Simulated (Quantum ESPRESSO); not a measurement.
# Magnetic state of Fe3Ge from several starts, part 2 of 2

Aim: find out which collinear order of Fe3Ge costs least.

Quantum ESPRESSO 7.5; PBE; plane waves with GBRV 1.5 PBE potentials, no spin-orbit coupling.

So far, absolute magnetization (μB): step 2 (start 1: ferro +++) 7.19.

## (4) Run 3 (antiferro q=(0,0,1/2) +−+−−+)

The cell is doubled to 8 atoms to hold this order.

Input file pw.in:

```
&CONTROL
  calculation = 'scf'
  prefix = 'pwscf'
  outdir = './tmp'
  pseudo_dir = './pseudo'
  disk_io = 'nowf'
/
&SYSTEM
  ibrav = 0
  celldm(1) = 8
  nat = 8
  ntyp = 3
  ecutwfc = 40
  ecutrho = 280
  nbnd = 77
  occupations = 'smearing'
  smearing = 'fd'
  degauss = 0.00367493
  nspin = 2
  starting_magnetization(1) = 0.175
  starting_magnetization(2) = -0.175
  starting_magnetization(3) = 0
/
&ELECTRONS
  conv_thr = 1.6d-08
  electron_maxstep = 150
  mixing_beta = 0.3
/
ATOMIC_SPECIES
Fe1    55.8450 fe_pbe_v1.5.uspp.F.UPF
Fe2    55.8450 fe_pbe_v1.5.uspp.F.UPF
Ge     72.6300 ge_pbe_v1.4.uspp.F.UPF
CELL_PARAMETERS alat
   0.8646679327313    0.0000000000000    0.0000000000000
   0.0000000000000    0.8646679327313    0.0000000000000
   0.0000000000000    0.0000000000000    1.7293358654626
ATOMIC_POSITIONS crystal
Fe1     0.0000000000    0.5000000000    0.2500000000
Fe2     0.0000000000    0.5000000000    0.7500000000
Fe1     0.5000000000    0.5000000000    0.0000000000
Fe2     0.5000000000    0.5000000000    0.5000000000
Fe2     0.5000000000    0.0000000000    0.2500000000
Fe1     0.5000000000    0.0000000000    0.7500000000
Ge      0.0000000000    0.0000000000    0.0000000000
Ge      0.0000000000    0.0000000000    0.5000000000
K_POINTS automatic
8 8 4 0 0 0
```

The run is started by

```console
$ OMP_NUM_THREADS=1 mpirun -n 2 pw.x -nk 2 -in pw.in > pw.out
```

Output:

```text
     [... lines left out ...]
Program PWSCF v.7.5 starts
     [... lines left out ...]
     number of atoms/cell      =            8
     [... lines left out ...]
     number of electrons       =       124.00
     number of Kohn-Sham states=           77
     kinetic-energy cutoff     =      40.0000  Ry
     charge density cutoff     =     280.0000  Ry
     scf convergence threshold =      1.6E-08
     [... lines left out ...]
      8 Sym. Ops. (no inversion) found
     [... lines left out ...]
     number of k points=    45  Fermi-Dirac smearing, width (Ry)=  0.0037
     [... lines left out ...]
     iteration # 22     ecut=    40.00 Ry     beta= 0.30
     [... lines left out ...]
     Magnetic moment per site  (integrated on atomic sphere of radius R)
     atom   1 (R=0.252)  charge= 14.6752  magn=  2.0748
     atom   2 (R=0.252)  charge= 14.6752  magn= -2.0742
     atom   3 (R=0.252)  charge= 14.6677  magn=  2.1570
     atom   4 (R=0.252)  charge= 14.6686  magn= -2.1571
     atom   5 (R=0.252)  charge= 14.6752  magn= -2.0742
     atom   6 (R=0.252)  charge= 14.6752  magn=  2.0748
     atom   7 (R=0.252)  charge= 12.2127  magn= -0.0166
     atom   8 (R=0.252)  charge= 12.2136  magn=  0.0166
     [... lines left out ...]
     the Fermi energy is    17.4015 ev
!    total energy              =   -1929.34571295 Ry
     estimated scf accuracy    <       0.00000001 Ry
     smearing contrib. (-TS)   =      -0.00620270 Ry
     [... lines left out ...]
     total magnetization       =     0.00 Bohr mag/cell
     absolute magnetization    =    13.11 Bohr mag/cell
     convergence has been achieved in  22 iterations
```

Run time: 3.5 min. Hardware: 2 MPI ranks of Intel Xeon 6975P-C (Granite Rapids), shared host; peak memory 0.65 GiB; 7.1 min of CPU time.

Spin moment in the atom's sphere by atom:

| atom | spin moment in the atom's sphere (μB) |
| --- | --- |
| Fe1 | 2.07 |
| Fe2 | -2.07 |
| Fe3 | 2.16 |
| Fe4 | -2.16 |
| Fe5 | -2.07 |
| Fe6 | 2.07 |
| Ge7 | -0.02 |
| Ge8 | 0.02 |

This step gave:

```
smearing term TS       : 0.08439 eV
magnetization          : 0 μB
absolute magnetization : 13.11 μB
final state            : antiferromagnetic
```

## (5) Start 4: antiferro q=(1/2,1/2,1/2) +−+−+−

This order needs a doubled cell of 8 atoms.

Input file pw.in:

```
&CONTROL
  calculation = 'scf'
  prefix = 'pwscf'
  outdir = './tmp'
  pseudo_dir = './pseudo'
  disk_io = 'nowf'
/
&SYSTEM
  ibrav = 0
  celldm(1) = 8
  nat = 8
  ntyp = 3
  ecutwfc = 40
  ecutrho = 280
  nbnd = 77
  occupations = 'smearing'
  smearing = 'fd'
  degauss = 0.00367493
  nspin = 2
  starting_magnetization(1) = 0.175
  starting_magnetization(2) = -0.175
  starting_magnetization(3) = 0
/
&ELECTRONS
  conv_thr = 1.6d-08
  electron_maxstep = 150
  mixing_beta = 0.3
/
ATOMIC_SPECIES
Fe1    55.8450 fe_pbe_v1.5.uspp.F.UPF
Fe2    55.8450 fe_pbe_v1.5.uspp.F.UPF
Ge     72.6300 ge_pbe_v1.4.uspp.F.UPF
CELL_PARAMETERS alat
   1.7293358654626    0.0000000000000    0.0000000000000
   0.8646679327313    0.8646679327313    0.0000000000000
   0.8646679327313    0.0000000000000    0.8646679327313
ATOMIC_POSITIONS crystal
Fe1     0.5000000000    0.5000000000    0.5000000000
Fe2     0.0000000000    0.5000000000    0.5000000000
Fe1     0.0000000000    0.5000000000    0.0000000000
Fe2     0.5000000000    0.5000000000    0.0000000000
Fe1     0.0000000000    0.0000000000    0.5000000000
Fe2     0.5000000000    0.0000000000    0.5000000000
Ge      0.0000000000    0.0000000000    0.0000000000
Ge      0.5000000000    0.0000000000    0.0000000000
K_POINTS automatic
4 8 8 0 0 0
```

Output:

```text
     [... lines left out ...]
Program PWSCF v.7.5 starts
     [... lines left out ...]
     number of atoms/cell      =            8
     [... lines left out ...]
     number of electrons       =       124.00
     number of Kohn-Sham states=           77
     kinetic-energy cutoff     =      40.0000  Ry
     charge density cutoff     =     280.0000  Ry
     scf convergence threshold =      1.6E-08
     [... lines left out ...]
     12 Sym. Ops., with inversion, found
     [... lines left out ...]
     number of k points=    35  Fermi-Dirac smearing, width (Ry)=  0.0037
     [... lines left out ...]
     iteration # 14     ecut=    40.00 Ry     beta= 0.30
     [... lines left out ...]
     Magnetic moment per site  (integrated on atomic sphere of radius R)
     atom   1 (R=0.252)  charge= 14.6692  magn=  2.1471
     atom   2 (R=0.252)  charge= 14.6691  magn= -2.1471
     atom   3 (R=0.252)  charge= 14.6691  magn=  2.1471
     atom   4 (R=0.252)  charge= 14.6692  magn= -2.1471
     atom   5 (R=0.252)  charge= 14.6691  magn=  2.1471
     atom   6 (R=0.252)  charge= 14.6692  magn= -2.1471
     atom   7 (R=0.252)  charge= 12.2185  magn= -0.0002
     atom   8 (R=0.252)  charge= 12.2186  magn=  0.0003
     [... lines left out ...]
     the Fermi energy is    17.2549 ev
!    total energy              =   -1929.36688112 Ry
     estimated scf accuracy    <       0.00000001 Ry
     smearing contrib. (-TS)   =      -0.00481277 Ry
     [... lines left out ...]
     total magnetization       =    -0.00 Bohr mag/cell
     absolute magnetization    =    13.45 Bohr mag/cell
     convergence has been achieved in  14 iterations
```

Elapsed: 2.4 min, on 2 MPI ranks; peak memory 0.61 GiB.

This step gave:

| Quantity | Value |
| --- | --- |
| smearing term TS | 0.06548 eV |
| magnetization | 0 μB |
| absolute magnetization | 13.45 μB |
| final state | antiferromagnetic |
| largest moment | 2.147 μB |

## (6) Start 5: no spin polarisation

Input file pw.in:

```
&CONTROL
  calculation = 'scf'
  prefix = 'pwscf'
  outdir = './tmp'
  pseudo_dir = './pseudo'
  disk_io = 'nowf'
/
&SYSTEM
  ibrav = 0
  celldm(1) = 8
  nat = 4
  ntyp = 2
  ecutwfc = 40
  ecutrho = 280
  nbnd = 41
  occupations = 'smearing'
  smearing = 'fd'
  degauss = 0.00367493
/
&ELECTRONS
  conv_thr = 8d-09
  electron_maxstep = 150
  mixing_beta = 0.3
/
ATOMIC_SPECIES
Fe     55.8450 fe_pbe_v1.5.uspp.F.UPF
Ge     72.6300 ge_pbe_v1.4.uspp.F.UPF
CELL_PARAMETERS alat
   0.8646679327313    0.0000000000000    0.0000000000000
   0.0000000000000    0.8646679327313    0.0000000000000
   0.0000000000000    0.0000000000000    0.8646679327313
ATOMIC_POSITIONS crystal
Fe      0.0000000000    0.5000000000    0.5000000000
Fe      0.5000000000    0.5000000000    0.0000000000
Fe      0.5000000000    0.0000000000    0.5000000000
Ge      0.0000000000    0.0000000000    0.0000000000
K_POINTS automatic
8 8 8 0 0 0
```

Output:

```text
     [... lines left out ...]
Program PWSCF v.7.5 starts
     [... lines left out ...]
     number of atoms/cell      =            4
     [... lines left out ...]
     number of electrons       =        62.00
     number of Kohn-Sham states=           41
     kinetic-energy cutoff     =      40.0000  Ry
     charge density cutoff     =     280.0000  Ry
     scf convergence threshold =      8.0E-09
     [... lines left out ...]
     48 Sym. Ops., with inversion, found
     [... lines left out ...]
     number of k points=    35  Fermi-Dirac smearing, width (Ry)=  0.0037
     [... lines left out ...]
     iteration # 11     ecut=    40.00 Ry     beta= 0.30
     [... lines left out ...]
     the Fermi energy is    16.9760 ev
!    total energy              =    -964.60911364 Ry
     estimated scf accuracy    <          5.3E-09 Ry
     smearing contrib. (-TS)   =      -0.00770252 Ry
     [... lines left out ...]
     convergence has been achieved in  11 iterations
```

Wall time 12 s (2 MPI ranks); peak memory 0.18 GiB; 24 s of CPU time.

Read from the output:

| Quantity | Value |
| --- | --- |
| smearing term TS | 0.1048 eV |
| final state | non-magnetic (no spin polarisation) |

## (7) Ranking

An order is kept where moments of 0.15 μB or more survive with the typed signs; meshes match where a doubled cell samples the same k points as the first cell.

Orders:

| start | final state | typed order kept | energy over the lowest (meV a seeded atom) | largest site moment (μB) | net moment (μB a cell of the first run) | mesh matched | CPU time (s) |
| --- | --- | --- | --- | --- | --- | --- | --- |
| ferro +++ | ferromagnetic | yes | 0 | 2.288 | 6.632 | yes | 50.06 |
| antiferro q=(0,1/2,1/2) +-+-+- | antiferromagnetic | yes | 147.2 | 2.217 | 0 | yes | 652.6 |
| antiferro q=(0,0,1/2) +-+--+ | antiferromagnetic | yes | 200.9 | 2.157 | 5.41e-4 | yes | 425.2 |
| antiferro q=(1/2,1/2,1/2) +-+-+- | antiferromagnetic | yes | 152.9 | 2.147 | 0 | yes | 282.3 |
| no spin polarisation | non-magnetic | - | 489.9 | 0 | 0 | yes | 24.07 |

## (8) Summary of results

| Property | Result |
| --- | --- |
| lowest state found | ferromagnetic (from ferro +++) |
| largest site moment | 2.29 μB |
| next state with moments | antiferromagnetic, 147 meV a seeded atom higher |
| state without moments | 490 meV a seeded atom higher |

What this shows: This is the lowest of 5 collinear or spinless starts, no proof of the ground state.

[Logs and program files are shortened in this print: banners, set-up blocks, solver, clock and traceback lines can be left out without a mark of their own.]

[Logs are printed without paths, hosts, clocks, repeated set-up lines and the standing remarks that a program may print on its own settings, such as how far it seeks lower states.]

[Hosts, paths, dates, database ids (printed as entryN), source tags and the programs' standing remarks are cut or masked in the printed files.]

[Where a cell is said to come from a database of computed structures, the database is the Materials Project.]
